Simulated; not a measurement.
# Be_B (0) in a 64-atom cell of BP (F-43m), part 3 of 3

One charge state (0) of a substitutional impurity in BP (F-43m), run in a cell of 64 host atoms with 1 B taken out and 1 Be put in.

Plane-wave PAW DFT, r2SCAN; relaxation and single points of a defect supercell.

So far: Starting point; Geometry, r2SCAN; Levels and charges at this geometry.

## 4. A variation

Level of this step: plane-wave PAW DFT, r2SCAN; relaxation of a defect supercell at fixed charge, one choice changed.

The first relaxation is repeated from another random start, with a change in its input.

q0_M1.try0/input.yaml

```yaml
crystal:
  lattice:
    - [9.07308355, 0.0, 0.0]
    - [0.0, 0.0, -9.07308355]
    - [0.0, 9.07308355, 0.0]
  atoms:
    - { symbol: B, position: [0.0, 0.0, 0.0] }
    - { symbol: B, position: [0.0, 0.25, 0.25] }
[... 5 atom lines left out ...]
    - { symbol: P, position: [0.375, 0.375, 0.375] }
[... 3 atom lines left out ...]
    - { symbol: B, position: [0.25, 0.25, 0.5] }
[... 6 atom lines left out ...]
    - { symbol: B, position: [0.25, 0.5, 0.25] }
[... 7 atom lines left out ...]
    - { symbol: B, position: [0.25, 0.5, 0.75] }
[... 3 atom lines left out ...]
    - { symbol: P, position: [0.375, 0.625, 0.625] }
[... 10 atom lines left out ...]
    - { symbol: B, position: [0.5, 0.25, 0.75] }
[... 1 atom line left out ...]
    - { symbol: B, position: [0.75, 0.25, 0.5] }
[... 1 atom line left out ...]
    - { symbol: P, position: [0.625, 0.375, 0.625] }
[... 3 atom lines left out ...]
    - { symbol: B, position: [0.5, 0.75, 0.25] }
    - { symbol: B, position: [0.75, 0.5, 0.25] }
[... 1 atom line left out ...]
    - { symbol: P, position: [0.625, 0.625, 0.375] }
[... 3 atom lines left out ...]
    - { symbol: Be, position: [0.5, 0.5, 0.5] }
[... 6 atom lines left out ...]
    - { symbol: P, position: [0.875, 0.875, 0.875] }
  host:
    repeats: [2, 2, 2]
    atoms:
      - { symbol: B, position: [0.0, 0.0, 0.0] }
      - { symbol: B, position: [0.0, 0.5, 0.5] }
      # ... 6 more atoms of the perfect host
basis:
  ecutwfc: 500
  xc_grid: 2
hamiltonian:
  xc: r2scan
kpoints:
  mp_grid: { grid: [1, 1, 1] }
magnetization:
  spin_polarized: true
  initial_magnetization: 1
  spin_locking: { lock_magnetization: hard }
scf:
  occupations: { method: fermi_dirac, width: 0.01 }
  max_iter: 100
output:
  forces: true
  charged_corrections:
    epsilon: 9.31
    static_epsilon: 9.42
    defect_position: [0.5, 0.5, 0.5]
relax:
  f_tol: 0.01
  max_steps: 40
  random_displacement: { amplitude: 0.1, seed: 5142 }
```

Launch:

```sh
> dft run input.yaml --threads 4 --pin off --max-ram 9420MiB --backend cpu --events-out ev --progress --plain --runs-dir out
```

Numbers of over 12 decimals in the logs are rounded to 6 here.

Output:

```text
[...]
Crystal: 64 atoms, lattice volume = 746.904 Å³
Basis set: ecut = 500 eV, 18949 PW (Γ), exchange–correlation on 144×144×144 points (8 copies of the dense FFT grid, shifted against one another)
Bands: 192, of which v1, the nominal top of the filled ones, is band 128 counted from 1 (127 counted from 0)
Symmetry: 1 space group operations
k-points: 1
[...]
Starting moments: Σ|m| = 1 μB on 64 of 64 sites
[...]
SCF iter   1: F=—  HF=-29269.487124 eV  |F-HF|=—  |Δ(HF+E_count)|=         —  Δρ=4.47e-2 (↑4.47e-2 ↓4.39e-2)  dr2=6.34e1  dr2_τ=1.71e0  dr2_m=9.33e-3  M=1.000 μB ∫|m|=1.009 μB  β_m=1.20  ethr=3.10e-3  ⟨swp⟩=8.0  Hψ=2007  notcnv=0  defer=54
[...]
SCF iter  12: F=-29255.798585 eV  HF=-29255.798585 eV  |F-HF|=1.23e-8  |Δ(HF+E_count)|=   1.05e-7  Δρ=1.99e-6 (↑1.93e-6 ↓1.99e-6)  dr2=7.93e-8  dr2_τ=2.96e-9  dr2_m=1.17e-9  M=1.000 μB ∫|m|=1.205 μB  ethr=1.09e-10  ⟨swp⟩=3.0  Hψ=849  notcnv=0
SCF 1 converged in 12 iterations: F = -29255.798585 eV  dr2 = 7.93e-8
[...]
relax step   1: F+E_penalty+E_count = -29255.79858542 eV  Δ(F+E_penalty+E_count) = +0.000e0 eV  max|allowed force component| = 3.183e0 eV/Å  Δτ_max = 0.0000 Å  (12 SCF iters, dr2 threshold 2.50e-6 eV, accepted)
[...]
relax step   2: F+E_penalty+E_count = -29261.24751788 eV  Δ(F+E_penalty+E_count) = -5.449e0 eV  max|allowed force component| = 1.795e0 eV/Å  Δτ_max = 0.1534 Å  (8 SCF iters, dr2 threshold 1.00e-4 eV, accepted)
[...]
relax step   5: F+E_penalty+E_count = -29262.71091112 eV  Δ(F+E_penalty+E_count) = -2.296e-2 eV  max|allowed force component| = 2.430e-2 eV/Å  Δτ_max = 0.0195 Å  (11 SCF iters, accepted)
[...]
relax step   7: F+E_penalty+E_count = -29262.71103113 eV  Δ(F+E_penalty+E_count) = -1.384e-5 eV  max|allowed force component| = 1.736e-3 eV/Å  Δτ_max = 0.0007 Å  (6 SCF iters, accepted)
NSCF: frozen V_eff on 1 k-points
[...]
SCF 8 converged in 2 iterations: F = -29262.711031 eV  dr2 = 1.43e-9
[...]
SCF converged after 2 iterations
[...]
Magnetization: 1.0000 μB (128.0000 up, 127.0000 down)
Absolute magnetization: 1.1854 μB (∫|ρ↑−ρ↓|, with the PAW one-centre terms)
[...]
Per-site moments (μB) at R_I (Å): [(0.010447, 0.809608), (0.0097431, 0.809355), (0.00974276, 0.809356), [... 61 left out ...]
Free energy (F): -29262.711031 eV
[...]
Internal energy: -29262.711029 eV  (E = F + TS)
E sigma→0 (E₀):  -29262.711030 eV
Entropy (-TS):   -0.000002 eV (-0.000 meV/atom)
Fermi energy:    9.492785 (↑ 10.075546, ↓ 9.446341) eV
[...]
--- Forces (eV/Å), atoms counted from 1 ---
  atom   1  B      0.00023029     0.00015529    -0.00029289
  atom   2  B     -0.00002852     0.00030299    -0.00009686
  [... 5 atoms left out ...]
  atom   8  P      0.00117938     0.00094750    -0.00081238
  [... 3 atoms left out ...]
  atom  12  B      0.00018880     0.00012363     0.00005382
  [... 6 atoms left out ...]
  atom  19  B     -0.00012366     0.00018721     0.00026892
  [... 7 atoms left out ...]
  atom  27  B      0.00009669     0.00027095     0.00029600
  [... 3 atoms left out ...]
  atom  31  P      0.00000998     0.00001355     0.00010995
  [... 10 atoms left out ...]
  atom  42  B      0.00008674     0.00029674    -0.00023457
  [... 1 atom left out ...]
  atom  44  B     -0.00005783     0.00035743    -0.00021022
  [... 1 atom left out ...]
  atom  46  P     -0.00024081    -0.00032656     0.00055126
  [... 6 atoms left out ...]
  atom  53  P     -0.00030247    -0.00005407     0.00044914
  [... 3 atoms left out ...]
  atom  57  Be    -0.00088694    -0.00168945     0.00135129
[...]
max |Σ_I F_I| component: 2.85e-3 eV/Å
--- Band table (eV) ---
[...]
--- Relaxed structure (7 steps of the walk, 6 accepted, 0 SCFs on fresh bases) ---
  F+E_penalty+E_count = -29262.71103113 eV   max|allowed force component| = 1.736e-3 eV/Å
  atoms:
    - { symbol: B, position: [7.604933181097728e-5, 0.000667, 0.000923] }
    - { symbol: B, position: [2.746879004912247e-5, 0.250862, 0.251116] }
[...]
- { symbol: P, position: [0.368884, 0.369483, 0.369735] }
[...]
- { symbol: B, position: [0.248903, 0.249499, 0.500224] }
[...]
- { symbol: B, position: [0.248906, 0.499977, 0.249752] }
[...]
- { symbol: B, position: [0.248225, 0.502050, 0.752954] }
[...]
- { symbol: P, position: [0.368630, 0.629670, 0.629919] }
    [... 10 atoms left out ...]
    - { symbol: B, position: [0.501453, 0.248820, 0.752954] }
    [... 1 atom left out ...]
    - { symbol: B, position: [0.752113, 0.248821, 0.502297] }
    [... 1 atom left out ...]
    - { symbol: P, position: [0.629076, 0.369229, 0.629921] }
    [... 6 atoms left out ...]
    - { symbol: P, position: [0.629075, 0.629668, 0.369481] }
    [... 3 atoms left out ...]
    - { symbol: Be, position: [0.501105, 0.501702, 0.501957] }
    [... 7 atoms left out ...]
```

Run time: 55 s. Hardware: 4 threads of Intel Xeon 6975P-C (Granite Rapids), shared host; peak memory 1.7 GiB; 3.5 min of CPU time.

The change under test: another random start. Keys that steer the run, such as step limits, occupations and the start, can differ too, as the input shows.

The steps of the relaxation:

| step | energy less that of the first step (eV) | largest force component (eV/Å) |
| --- | --- | --- |
| 1 | 0.0000 | 3.1827 |
| 2 | -5.4489 | 1.7946 |
| 3 | -6.8894 | 0.2849 |
| 4 | -6.6099 | 0.7439 |
| 5 | -6.9123 | 0.0243 |
| 6 | -6.9124 | 0.0059 |
| 7 | -6.9124 | 0.0017 |

Relaxation step 4 was tried and not accepted.

The atoms that moved most (Å, from the sites as typed, ahead of the random displacement, the mean shift of all atoms taken out):

| atom | dx | dy | dz | length |
| --- | --- | --- | --- | --- |
| P8 | -0.053 | -0.053 | 0.053 | 0.092 |
| P31 | -0.056 | 0.039 | -0.039 | 0.078 |
| P46 | 0.039 | 0.039 | 0.056 | 0.078 |
| P53 | 0.039 | -0.056 | -0.039 | 0.078 |
| B51 | 0.021 | -0.014 | -0.015 | 0.030 |
| B28 | -0.014 | 0.015 | -0.021 | 0.030 |
| B27 | -0.014 | 0.021 | -0.015 | 0.030 |
| B44 | 0.021 | 0.015 | 0.014 | 0.030 |

With the change (another random start) the relaxation ends 0.000 eV below the first, level with it.

From the caveats of place-levels on the r2SCAN run of this state at a 2×2×2 shifted mesh, each cut to its opening words:

- charge 0 (1 μB): its sublattices stand up to 0.0050 Å off the host's, which by the two runs' forces adds about +0.02 eV to its energy against the host's, and moves the band [...]
- charge 0 (1 μB): its moments are held at its close (magnetization.spin_locking), by a field of 0.033 eV a Bohr magneton, and its energy and levels are of the state that this [...]
- charge 0 (1 μB): flagged: stability check not made

The relaxation ends 108 meV an atom lower than the displaced start, with a largest force component of 0.0017 eV/Å.

## 5. What came out

```
charge                                                                 : 0
total moment                                                           : 1.00 μB, locked in the input
energy gained in the first finished relaxation of this state as set up : 2.08 eV, from the randomly displaced start
largest displacement from the ideal sites                              : 0.09 Å
neighbours of Be57                                                     : P 2.03, P 2.03, P 2.03, P 2.08, B 3.22, B 3.22, B 3.22, B 3.23, B 3.23, B 3.23, B 3.23, B 3.23, B 3.23, B 3.24 Å
move of Be57 off its site                                              : 0.02 Å
states at the filling edge                                             : filled in part
```

In words: At charge 0 the cell relaxes by 2.08 eV from its start (a figure that depends in part on that start) in its first finished relaxation; after the last one (r2SCAN) atoms stand up to 0.09 Å from the ideal sites. place-levels (r2SCAN) holds charge 0 at 1 μB. The energy fell by 2.077 eV from the randomly displaced start; against the sites as typed, P46 ends farthest off, by 0.09 Å, once the mean shift is taken out. Under r2SCAN at a 2×2×2 shifted mesh, some levels at the filling edge are filled in part, under a smearing of 0.01 eV. Under r2SCAN the spin or a carrier reads as spread out; as far as it is, those hyperfine couplings shrink as the cell grows and aren't those of a centre alone. With the change (another random start) the relaxation ends 0.000 eV below the first, level with it. What this leaves open: r2SCAN makes the gap too small and tends to spread out bound carriers; force components of up to 0.15 eV/Å remain in a run at the final settings.

[Logs are printed without paths, hosts, clocks, repeated set-up lines and the standing remarks that a program may print on its own settings, such as how far it seeks lower states.]

[Hosts, paths, dates, database ids (printed as entryN), source tags and the programs' standing remarks are cut or masked in the printed files.]

[A defect's name tells the site on which it was built; relaxed atoms can leave that site.]

[For some hosts the program warned that the k-mesh of the response run may be too coarse for force constants and the static dielectric constant; such warnings are not shown here.]
